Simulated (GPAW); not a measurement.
# S K-edge XANES of BaS3 (P-42_1m)

How do site, polarisation and core hole shape the S K edge of BaS3 (P-42_1m)?

Calculated with GPAW 26.7.0; X-ray absorption from dipole matrix elements to empty bands, plane-wave PAW LDA.

Report form: the programs' logs are mostly left out.

**1. The starting structure**

The structure is tetragonal, space group P-42_1m (No. 113). The conventional cell has a = 6.952 Å, b = 6.952 Å, c = 4.216 Å, α = 90.00°, β = 90.00°, γ = 90.00°. Nearest to Ba lie 12 S at 3.25 to 3.59 Å. Nearest to S lie 1 S at 2.07 Å and 4 Ba at 3.25 to 3.38 Å. S has 2 S at 2.07 Å and 4 Ba at 3.59 Å nearest. Farther neighbours and most contacts between anions are not listed.

Coordinates:

```
Ba S
1.0
     6.95196    0.00000    0.00000
     0.00000    6.95196    0.00000
     0.00000    0.00000    4.21601
Ba S
2 6
Direct
  0.00000 0.00000 0.00000
  0.50000 0.50000 0.00000
  0.17788 0.67788 0.52481
  0.32212 0.17788 0.47519
  0.00000 0.50000 0.78849
  0.50000 0.00000 0.21151
  0.82212 0.32212 0.52481
  0.67788 0.82212 0.47519
```

**2. The field without a hole**

The ground state comes first: it tells whether the system has a gap, which decides how the excited electron is treated.

Contents of scf.py:

```python
import numpy as np
from ase import Atoms
from ase.parallel import parprint, paropen
from gpaw import GPAW, PW, FermiDirac, Mixer, MixerDif, setup_paths
from gpaw.test import gen
setup_paths.insert(0, '.')
gen('S', name='nch1s', xcname='LDA', corehole=(1, 0, 0), write_xml=True)
from gpaw.mpi import world
world.barrier()

atoms = Atoms('Ba2S6',
    cell=[[6.95195505, 0, 0],
     [0, 6.95195505, 0],
     [0, 0, 4.21601149]],
    scaled_positions=[[0, 0, 0],
     [0.5, 0.5, 0],
     [0.17787913, 0.67787913, 0.52481284],
     [0.32212087, 0.17787913, 0.47518716],
     [0, 0.5, 0.7884904],
     [0.5, 0, 0.2115096],
     [0.82212087, 0.32212087, 0.52481284],
     [0.67787913, 0.82212087, 0.47518716]],
    pbc=True)
atoms.calc = calc = GPAW(legacy_gpaw=True, mode=PW(430), xc='LDA', setups={2: 'nch1s'},
    kpts={'size': (4, 4, 6), 'gamma': True}, occupations=FermiDirac(0.05),
    charge=0, mixer=Mixer(0.1, 5, 50), maxiter=150,
    convergence={'density': 0.0001}, txt='scf.txt')
energy = atoms.get_potential_energy() + calc.get_reference_energy()
ef = calc.get_fermi_level()
out = dict(energy=energy, fermi=ef, forces=atoms.get_forces().tolist())
parprint(f'all-electron energy {energy:.4f} eV, Fermi level {ef:.4f} eV')
ev = np.array([[calc.get_eigenvalues(k, s) for k in range(len(calc.get_ibz_k_points()))] for s in range(calc.get_number_of_spins())])
out['homo'], out['lumo'], out['counts'] = ev[ev < ef].max(), ev[ev > ef].min(), sorted(set((ev < ef).sum((0, 2)).tolist()))
out['filled'] = (ev[:, 0] < ef).sum(1).tolist()
import json
with paropen('out.json', 'w') as f:
    json.dump(out, f)
```

The run is started by

```
$ OMP_NUM_THREADS=1 mpirun -n 4 gpaw python scf.py
```

The job ended after 38 s (4 MPI ranks of Arm Neoverse V2, shared host; peak memory 0.25 GiB; 2.5 min of CPU time).

The mesh shows a gap of 1.24 eV, so the hole is first treated in a charged cell, without the excited electron.

**3. Spectrum without a core hole, S atom 3**

This cheap baseline ignores the attraction of the hole: it shows the absorber's empty states as they are in the ground state. The data set with a hole of occupation 0 only carries the core orbital.

The absorber has 1 S at 2.07 Å, 2 Ba at 3.25 Å, 2 Ba at 3.38 Å, 2 S at 3.43 to 3.50 Å and 5 S at 3.56 to 3.62 Å (12-fold, site symmetry m).

Contents of xas.py:

```python
import numpy as np
from ase import Atoms
from ase.parallel import parprint, paropen
from gpaw import GPAW, PW, FermiDirac, Mixer, MixerDif, setup_paths
from gpaw.test import gen
setup_paths.insert(0, '.')
gen('S', name='nch1s', xcname='LDA', corehole=(1, 0, 0), write_xml=True)
from gpaw.mpi import world
world.barrier()

atoms = Atoms('Ba2S6',
    cell=[[6.95195505, 0, 0],
     [0, 6.95195505, 0],
     [0, 0, 4.21601149]],
    scaled_positions=[[0, 0, 0],
     [0.5, 0.5, 0],
     [0.17787913, 0.67787913, 0.52481284],
     [0.32212087, 0.17787913, 0.47518716],
     [0, 0.5, 0.7884904],
     [0.5, 0, 0.2115096],
     [0.82212087, 0.32212087, 0.52481284],
     [0.67787913, 0.82212087, 0.47518716]],
    pbc=True)
atoms.calc = calc = GPAW(legacy_gpaw=True, mode=PW(430), xc='LDA', setups={2: 'nch1s'},
    kpts={'size': (4, 4, 6), 'gamma': True}, occupations=FermiDirac(0.02),
    charge=0, mixer=Mixer(0.1, 5, 50), maxiter=150,
    convergence={'density': 0.0001}, txt='scf.txt')
energy = atoms.get_potential_energy() + calc.get_reference_energy()
ef = calc.get_fermi_level()
out = dict(energy=energy, fermi=ef, forces=atoms.get_forces().tolist())
parprint(f'all-electron energy {energy:.4f} eV, Fermi level {ef:.4f} eV')
ev = np.array([[calc.get_eigenvalues(k, s) for k in range(len(calc.get_ibz_k_points()))] for s in range(calc.get_number_of_spins())])
out['homo'], out['lumo'], out['counts'] = ev[ev < ef].max(), ev[ev > ef].min(), sorted(set((ev < ef).sum((0, 2)).tolist()))
out['filled'] = (ev[:, 0] < ef).sum(1).tolist()

from ase.units import Ha
from gpaw.xas import dipole_matrix_elements
nb = int(calc.get_number_of_electrons() / 2) + 124
top, nb = nb, nb + 8 + nb // 12
nscf = calc.fixed_density(kpts={'size': (4, 4, 5), 'gamma': True}, nbands=nb,
    convergence={'bands': top, 'eigenstates': 1e-5}, maxiter=60, txt='nscf.txt')
cell = atoms.cell.array
ops = [cell.T @ U.T @ np.linalg.inv(cell.T) for U in nscf.wfs.kd.symmetry.op_scc]
filled = [28]  # bands filled in the ground state, by spin
E = np.arange(-25, 34, 0.1)
fwhm = np.interp(E, [4, 25], [0.9, 3.5])
Y, X, zero, highest = 0, 0, 1e9, 1e9
for spin in range(nscf.get_number_of_spins()):
    wfs = nscf.wfs
    A = dipole_matrix_elements(wfs.setups[2])
    eps = np.zeros((wfs.kd.nibzkpts, nb))
    d = np.zeros((3, A.shape[1], wfs.kd.nibzkpts, nb), complex)
    for kpt in wfs.kpt_u:
        if kpt.s == spin and 2 in kpt.P_ani:
            eps[kpt.k] = kpt.eps_n * Ha
            d[:, :, kpt.k] = (kpt.weight * wfs.nspins / 2) ** 0.5 * np.inner(A, kpt.P_ani[2])
    world.sum(eps)
    world.sum(d)
    T = np.einsum('amkn,bmkn->abkn', d, d.conj()).real
    T = sum(np.einsum('ai,ijkn,bj->abkn', R, T, R) for R in ops) / len(ops)
    empty = np.ones_like(eps, bool) & (np.arange(nb) >= filled[spin])
    zero, highest = min(zero, eps[empty].min()), min(highest, eps[:, top - 1].min())
    lines = [(eps, T, empty)] if spin == 0 else lines + [(eps, T, empty)]
for eps, T, empty in lines:
    f = np.einsum('aakn->akn', T).reshape(3, -1)
    x = eps.ravel() - zero
    w = np.interp(x, E, fwhm) / 2.35482
    g = np.exp(-0.5 * ((E[:, None] - x) / w) ** 2) / (w * (2 * np.pi) ** 0.5)
    Y = Y + (f * empty.ravel()) @ g.T
    X = X + (f * ~empty.ravel()) @ g.T
out.update(E=E.round(2).tolist(), xas=Y.tolist(), xes=X.tolist(), zero=zero, valid=highest - zero, nk=len(eps), nb=nb)
for i in range(0, len(E), 10):
    parprint(f'{E[i]:7.2f}', *(f'{v:10.3e}' for v in Y[:, i]))
import json
with paropen('out.json', 'w') as f:
    json.dump(out, f)
```

The run is started by

```
$ OMP_NUM_THREADS=1 mpirun -n 4 gpaw python xas.py
```

Run time: 3.4 min. Hardware: 4 MPI ranks; peak memory 0.49 GiB.

The S K spectrum, S atom 3, no core hole (energy from the lowest empty level; intensity scaled to a mean of 1 over the first 20 eV; polarised curves are means over the symmetry-equivalent atoms):

```csv
E (eV),isotropic,ε ⊥ c,ε ∥ c
-2.0,0.00,0.00,0.00
-1.5,0.00,0.00,0.00
-1.0,0.00,0.00,0.00
-0.5,0.05,0.06,0.02
0.0,0.43,0.55,0.18
0.5,1.36,1.78,0.53
1.0,2.01,2.48,1.07
1.5,1.80,1.86,1.67
2.0,1.10,1.07,1.16
2.5,0.60,0.65,0.49
3.0,0.70,0.71,0.68
3.5,1.23,1.15,1.38
4.0,1.61,1.47,1.89
4.5,1.54,1.42,1.77
5.0,1.35,1.29,1.47
5.5,1.14,1.09,1.24
6.0,0.98,0.93,1.10
6.5,0.89,0.85,0.97
7.0,0.91,0.89,0.94
7.5,0.95,0.97,0.92
8.0,0.97,1.03,0.84
8.5,0.95,1.04,0.77
9.0,0.89,0.97,0.75
9.5,0.85,0.88,0.79
10.0,0.84,0.84,0.86
10.5,0.86,0.82,0.94
11.0,0.87,0.81,0.98
11.5,0.86,0.81,0.96
12.0,0.83,0.81,0.89
12.5,0.81,0.82,0.80
13.0,0.79,0.82,0.72
13.5,0.77,0.82,0.68
14.0,0.76,0.80,0.69
14.5,0.77,0.78,0.74
15.0,0.80,0.78,0.82
15.5,0.84,0.80,0.90
16.0,0.89,0.84,0.97
16.5,0.93,0.89,1.00
17.0,0.96,0.94,0.99
17.5,0.98,0.98,0.98
18.0,0.98,0.99,0.96
18.5,0.97,0.99,0.94
19.0,0.96,0.98,0.91
19.5,0.93,0.95,0.88
20.0,0.90,0.93,0.84
20.5,0.86,0.90,0.80
21.0,0.83,0.86,0.77
21.5,0.80,0.82,0.75
22.0,0.76,0.78,0.73
22.5,0.74,0.74,0.73
23.0,0.71,0.71,0.72
23.5,0.70,0.68,0.73
24.0,0.69,0.67,0.74
24.5,0.69,0.66,0.76
25.0,0.70,0.66,0.78
25.5,0.72,0.68,0.80
26.0,0.74,0.70,0.83
26.5,0.77,0.73,0.85
27.0,0.80,0.77,0.87
27.5,0.82,0.79,0.88
28.0,0.83,0.81,0.88
28.5,0.82,0.81,0.86
29.0,0.80,0.79,0.82
29.5,0.77,0.77,0.78
30.0,0.74,0.74,0.74
```

Main maxima below 24 eV (height): 1.1 eV (2.03), 4.1 eV (1.62), 8.0 eV (0.97) and 17.9 eV (0.98). A K edge sees empty p states on the absorber.

The same matrix elements for filled bands give the S K emission of S atom 3 (ground-state approximation; energy from the lowest empty level, largest value 1):

```csv
E (eV),emission
-24.00,0.00
-23.25,0.00
-22.50,0.00
-21.75,0.00
-21.00,0.00
-20.25,0.00
-19.50,0.00
-18.75,0.00
-18.00,0.00
-17.25,0.02
-16.50,0.02
-15.75,0.00
-15.00,0.00
-14.25,0.01
-13.50,0.01
-12.75,0.01
-12.00,0.00
-11.25,0.02
-10.50,0.01
-9.75,0.00
-9.00,0.00
-8.25,0.00
-7.50,0.07
-6.75,0.29
-6.00,0.21
-5.25,0.24
-4.50,0.16
-3.75,0.52
-3.00,1.00
-2.25,0.37
-1.50,0.30
-0.75,0.03
0.00,0.00
0.75,0.00
1.50,0.00
2.25,0.00
3.00,0.00
```

Emission maxima: -6.8 eV (0.30) and -3.0 eV (1.00).

**4. Spectrum without a core hole, S atom 5**

Without a hole the spectrum is the empty density of states of the right symmetry on the absorber, weighted by matrix elements. It needs only the small cell and serves as the baseline. The data set with a hole of occupation 0 only carries the core orbital.

The absorber has 2 S at 2.07 Å (bent, 115°, site symmetry 2mm).

Changes to xas.py since step 3:

```diff
@@ -23,3 +23,3 @@
     pbc=True)
-atoms.calc = calc = GPAW(legacy_gpaw=True, mode=PW(430), xc='LDA', setups={2: 'nch1s'},
+atoms.calc = calc = GPAW(legacy_gpaw=True, mode=PW(430), xc='LDA', setups={4: 'nch1s'},
     kpts={'size': (4, 4, 6), 'gamma': True}, occupations=FermiDirac(0.02),
@@ -49,3 +49,3 @@
     wfs = nscf.wfs
-    A = dipole_matrix_elements(wfs.setups[2])
+    A = dipole_matrix_elements(wfs.setups[4])
     eps = np.zeros((wfs.kd.nibzkpts, nb))
@@ -53,5 +53,5 @@
     for kpt in wfs.kpt_u:
-        if kpt.s == spin and 2 in kpt.P_ani:
+        if kpt.s == spin and 4 in kpt.P_ani:
             eps[kpt.k] = kpt.eps_n * Ha
-            d[:, :, kpt.k] = (kpt.weight * wfs.nspins / 2) ** 0.5 * np.inner(A, kpt.P_ani[2])
+            d[:, :, kpt.k] = (kpt.weight * wfs.nspins / 2) ** 0.5 * np.inner(A, kpt.P_ani[4])
     world.sum(eps)
```

It took 2.5 min on 4 MPI ranks; peak memory 0.43 GiB.

The S K spectrum, S atom 5, no core hole (energy from the lowest empty level; intensity scaled to a mean of 1 over the first 20 eV; polarised curves are means over the symmetry-equivalent atoms):

```csv
E (eV),isotropic,ε ⊥ c,ε ∥ c
-2.00,0.00,0.00,0.00
-1.25,0.00,0.00,0.00
-0.50,0.05,0.01,0.13
0.25,0.95,0.29,2.29
1.00,2.91,1.90,4.93
1.75,2.80,3.35,1.71
2.50,1.10,1.31,0.68
3.25,1.41,1.60,1.05
4.00,1.38,1.53,1.08
4.75,0.79,0.90,0.57
5.50,0.59,0.68,0.42
6.25,0.60,0.62,0.57
7.00,0.64,0.57,0.77
7.75,0.77,0.68,0.94
8.50,0.94,0.85,1.14
9.25,0.98,0.88,1.17
10.00,0.86,0.80,0.98
10.75,0.73,0.72,0.75
11.50,0.70,0.75,0.61
12.25,0.74,0.83,0.57
13.00,0.78,0.87,0.61
13.75,0.80,0.86,0.69
14.50,0.84,0.87,0.79
15.25,0.87,0.88,0.87
16.00,0.85,0.83,0.89
16.75,0.80,0.77,0.85
17.50,0.76,0.73,0.81
18.25,0.74,0.72,0.79
19.00,0.74,0.73,0.76
19.75,0.75,0.76,0.74
20.50,0.78,0.80,0.75
21.25,0.82,0.84,0.79
22.00,0.84,0.85,0.81
22.75,0.82,0.83,0.80
23.50,0.77,0.78,0.76
24.25,0.73,0.73,0.72
25.00,0.70,0.70,0.69
25.75,0.70,0.70,0.69
26.50,0.72,0.72,0.73
27.25,0.75,0.74,0.76
28.00,0.77,0.77,0.77
28.75,0.78,0.78,0.76
29.50,0.76,0.77,0.73
30.25,0.72,0.73,0.69
```

Main maxima below 24 eV (height): 1.4 eV (3.24), 3.6 eV (1.53), 9.0 eV (0.98), 15.3 eV (0.87) and 22.0 eV (0.84). 

The same matrix elements for filled bands give the S K emission of S atom 5 (ground-state approximation; energy from the lowest empty level, largest value 1):

```csv
E (eV),emission
-24.00,0.00
-23.25,0.00
-22.50,0.00
-21.75,0.00
-21.00,0.00
-20.25,0.00
-19.50,0.00
-18.75,0.00
-18.00,0.00
-17.25,0.02
-16.50,0.02
-15.75,0.00
-15.00,0.04
-14.25,0.10
-13.50,0.06
-12.75,0.04
-12.00,0.00
-11.25,0.02
-10.50,0.01
-9.75,0.00
-9.00,0.00
-8.25,0.00
-7.50,0.17
-6.75,0.75
-6.00,0.75
-5.25,0.98
-4.50,0.37
-3.75,0.11
-3.00,0.27
-2.25,0.28
-1.50,0.50
-0.75,0.05
0.00,0.00
0.75,0.00
1.50,0.00
2.25,0.00
3.00,0.00
```

Emission maxima: -14.4 eV (0.11), -5.2 eV (1.00), -3.0 eV (0.27) and -1.6 eV (0.56).

**5. Reference energy of the supercell**

The photon energy needs a difference of total energies, so the cell and mesh of the coming hole run are first run without a hole.

Changes to scf.py since step 2:

```diff
@@ -10,17 +10,25 @@
 
-atoms = Atoms('Ba2S6',
-    cell=[[6.95195505, 0, 0],
-     [0, 6.95195505, 0],
-     [0, 0, 4.21601149]],
+atoms = Atoms('Ba4S12',
+    cell=[[6.95195505, 0, 4.21601149],
+     [0, 6.95195505, 4.21601149],
+     [0, -6.95195505, 4.21601149]],
     scaled_positions=[[0, 0, 0],
+     [0, 0.5, 0.5],
+     [0.5, 0, 0.5],
      [0.5, 0.5, 0],
-     [0.17787913, 0.67787913, 0.52481284],
-     [0.32212087, 0.17787913, 0.47518716],
-     [0, 0.5, 0.7884904],
-     [0.5, 0, 0.2115096],
-     [0.82212087, 0.32212087, 0.52481284],
-     [0.67787913, 0.82212087, 0.47518716]],
+     [0.17787913, 0.51240642, 0.83452729],
+     [0.17787913, 0.01240642, 0.33452729],
+     [0.32212087, 0.16547271, 0.98759358],
+     [0.32212087, 0.66547271, 0.48759358],
+     [0, 0.6442452, 0.1442452],
+     [0, 0.1442452, 0.6442452],
+     [0.5, 0.8557548, 0.8557548],
+     [0.5, 0.3557548, 0.3557548],
+     [0.82212087, 0.01240642, 0.69028555],
+     [0.82212087, 0.51240642, 0.19028555],
+     [0.67787913, 0.30971445, 0.48759358],
+     [0.67787913, 0.80971445, 0.98759358]],
     pbc=True)
-atoms.calc = calc = GPAW(legacy_gpaw=True, mode=PW(430), xc='LDA', setups={2: 'nch1s'},
-    kpts={'size': (4, 4, 6), 'gamma': True}, occupations=FermiDirac(0.05),
+atoms.calc = calc = GPAW(legacy_gpaw=True, mode=PW(430), xc='LDA', setups={4: 'nch1s'},
+    kpts={'size': (3, 3, 3), 'gamma': True}, occupations=FermiDirac(0.02),
     charge=0, mixer=Mixer(0.1, 5, 50), maxiter=150,
```

The run is started by

```
$ OMP_NUM_THREADS=1 mpirun -n 4 gpaw python scf.py
```

Run time: 56 s. Hardware: 4 MPI ranks; peak memory 0.35 GiB; 3.7 min of CPU time.

Reference energy: -1014409.024 eV with the cores included.

**6. Spectrum with FCH, S atom 3**

The holes are 8.1 Å apart. In GPAW the data set carries the hole's charge, so charge=0 means a charged cell and charge=-1 a neutral one. The excited electron is left out and a uniform background balances the charge. After the field has converged, empty bands are computed with the density fixed and the dipole matrix elements are summed.

Changes to xas.py since step 4:

```diff
@@ -6,3 +6,3 @@
 setup_paths.insert(0, '.')
-gen('S', name='nch1s', xcname='LDA', corehole=(1, 0, 0), write_xml=True)
+gen('S', name='fch1s', xcname='LDA', corehole=(1, 0, 1), write_xml=True)
 from gpaw.mpi import world
@@ -10,17 +10,25 @@
 
-atoms = Atoms('Ba2S6',
-    cell=[[6.95195505, 0, 0],
-     [0, 6.95195505, 0],
-     [0, 0, 4.21601149]],
+atoms = Atoms('Ba4S12',
+    cell=[[6.95195505, 0, 4.21601149],
+     [0, 6.95195505, 4.21601149],
+     [0, -6.95195505, 4.21601149]],
     scaled_positions=[[0, 0, 0],
+     [0, 0.5, 0.5],
+     [0.5, 0, 0.5],
      [0.5, 0.5, 0],
-     [0.17787913, 0.67787913, 0.52481284],
-     [0.32212087, 0.17787913, 0.47518716],
-     [0, 0.5, 0.7884904],
-     [0.5, 0, 0.2115096],
-     [0.82212087, 0.32212087, 0.52481284],
-     [0.67787913, 0.82212087, 0.47518716]],
+     [0.17787913, 0.51240642, 0.83452729],
+     [0.17787913, 0.01240642, 0.33452729],
+     [0.32212087, 0.16547271, 0.98759358],
+     [0.32212087, 0.66547271, 0.48759358],
+     [0, 0.6442452, 0.1442452],
+     [0, 0.1442452, 0.6442452],
+     [0.5, 0.8557548, 0.8557548],
+     [0.5, 0.3557548, 0.3557548],
+     [0.82212087, 0.01240642, 0.69028555],
+     [0.82212087, 0.51240642, 0.19028555],
+     [0.67787913, 0.30971445, 0.48759358],
+     [0.67787913, 0.80971445, 0.98759358]],
     pbc=True)
-atoms.calc = calc = GPAW(legacy_gpaw=True, mode=PW(430), xc='LDA', setups={4: 'nch1s'},
-    kpts={'size': (4, 4, 6), 'gamma': True}, occupations=FermiDirac(0.02),
+atoms.calc = calc = GPAW(legacy_gpaw=True, mode=PW(430), xc='LDA', setups={4: 'fch1s'},
+    kpts={'size': (3, 3, 3), 'gamma': True}, occupations=FermiDirac(0.02),
     charge=0, mixer=Mixer(0.1, 5, 50), maxiter=150,
@@ -37,5 +45,5 @@
 from gpaw.xas import dipole_matrix_elements
-nb = int(calc.get_number_of_electrons() / 2) + 124
+nb = int(calc.get_number_of_electrons() / 2) + 244
 top, nb = nb, nb + 8 + nb // 12
-nscf = calc.fixed_density(kpts={'size': (4, 4, 5), 'gamma': True}, nbands=nb,
+nscf = calc.fixed_density(kpts={'size': (4, 4, 4), 'gamma': True}, nbands=nb,
     convergence={'bands': top, 'eigenstates': 1e-5}, maxiter=60, txt='nscf.txt')
@@ -43,4 +51,4 @@
 ops = [cell.T @ U.T @ np.linalg.inv(cell.T) for U in nscf.wfs.kd.symmetry.op_scc]
-filled = [28]  # bands filled in the ground state, by spin
-E = np.arange(-25, 34, 0.1)
+filled = [56]  # bands filled in the ground state, by spin
+E = np.arange(-6, 34, 0.1)
 fwhm = np.interp(E, [4, 25], [0.9, 3.5])
```

The run is started by

```
$ OMP_NUM_THREADS=1 mpirun -n 4 gpaw python xas.py
```

Wall time 16 min (4 MPI ranks); peak memory 1 GiB; 64 min of CPU time.

The S K spectrum, S atom 3, full core hole (charged cell) (energy from the lowest empty level; intensity scaled to a mean of 1 over the first 20 eV; polarised curves are means over the symmetry-equivalent atoms):

```csv
E (eV),isotropic,ε ⊥ c,ε ∥ c
-2.0,0.00,0.00,0.00
-1.4,0.00,0.00,0.00
-0.8,0.12,0.15,0.05
-0.2,1.86,2.40,0.80
0.4,2.83,3.63,1.24
1.0,0.75,0.73,0.80
1.6,0.82,0.45,1.57
2.2,0.52,0.36,0.84
2.8,0.43,0.45,0.39
3.4,0.75,0.77,0.72
4.0,1.36,1.21,1.68
4.6,1.58,1.43,1.87
5.2,1.34,1.32,1.37
5.8,1.02,0.99,1.07
6.4,0.86,0.81,0.96
7.0,0.88,0.87,0.90
7.6,0.96,0.98,0.92
8.2,0.97,1.03,0.86
8.8,0.93,1.01,0.76
9.4,0.89,0.95,0.77
10.0,0.87,0.88,0.85
10.6,0.88,0.86,0.93
11.2,0.90,0.85,0.99
11.8,0.88,0.84,0.97
12.4,0.86,0.84,0.90
13.0,0.86,0.87,0.83
13.6,0.85,0.89,0.78
14.2,0.85,0.89,0.77
14.8,0.86,0.88,0.83
15.4,0.91,0.89,0.94
16.0,0.97,0.93,1.05
16.6,1.04,0.99,1.12
17.2,1.08,1.05,1.14
17.8,1.09,1.09,1.11
18.4,1.08,1.09,1.05
19.0,1.04,1.06,0.99
19.6,0.99,1.02,0.92
20.2,0.94,0.97,0.86
20.8,0.89,0.92,0.82
21.4,0.85,0.87,0.79
22.0,0.81,0.83,0.79
22.6,0.79,0.79,0.79
23.2,0.77,0.75,0.80
23.8,0.76,0.73,0.82
24.4,0.76,0.73,0.84
25.0,0.78,0.74,0.87
25.6,0.81,0.77,0.90
26.2,0.85,0.81,0.94
26.8,0.89,0.86,0.96
27.4,0.92,0.89,0.98
28.0,0.93,0.91,0.97
28.6,0.93,0.91,0.95
29.2,0.90,0.89,0.92
29.8,0.86,0.86,0.87
30.4,0.82,0.83,0.81
```

Main maxima below 24 eV (height): 0.2 eV (3.19), 1.6 eV (0.82), 4.5 eV (1.59), 8.0 eV (0.98) and 17.8 eV (1.09). 

The hole costs E(hole) − E(ground) = 2467.49 eV, and the lowest empty level of the hole cell on the spectrum's mesh lies at 6.28 eV, which puts the zero at 2473.76 eV. One term is added: -16.82 eV, since the hole is spin-paired here and a spin-polarised one costs that much less in the free atom (computed apart). The photon energy is then 2456.94 eV. The functional and the charged cell's background leave an error in such absolute values: in the free atom LDA prices this hole 9.1 eV below PBE (computed apart), and PBE is itself good to a few eV.

[end of part 1 of 2]

[Logs are printed without paths, hosts, clocks, repeated set-up lines and the standing remarks that a program may print on its own settings, such as how far it seeks lower states.]

[Hosts, paths, dates, database ids (printed as entryN), source tags and the programs' standing remarks are cut or masked in the printed files.]

[Lists of maxima count a maximum above −3 eV only where it reaches 4 % of the highest in the window and stands out from its surroundings by 2 % of it (1.5 % where it reaches 55 %); shoulders and weaker maxima are passed over, and of the rest the first, up to two pre-edge ones and the few strongest are named.]
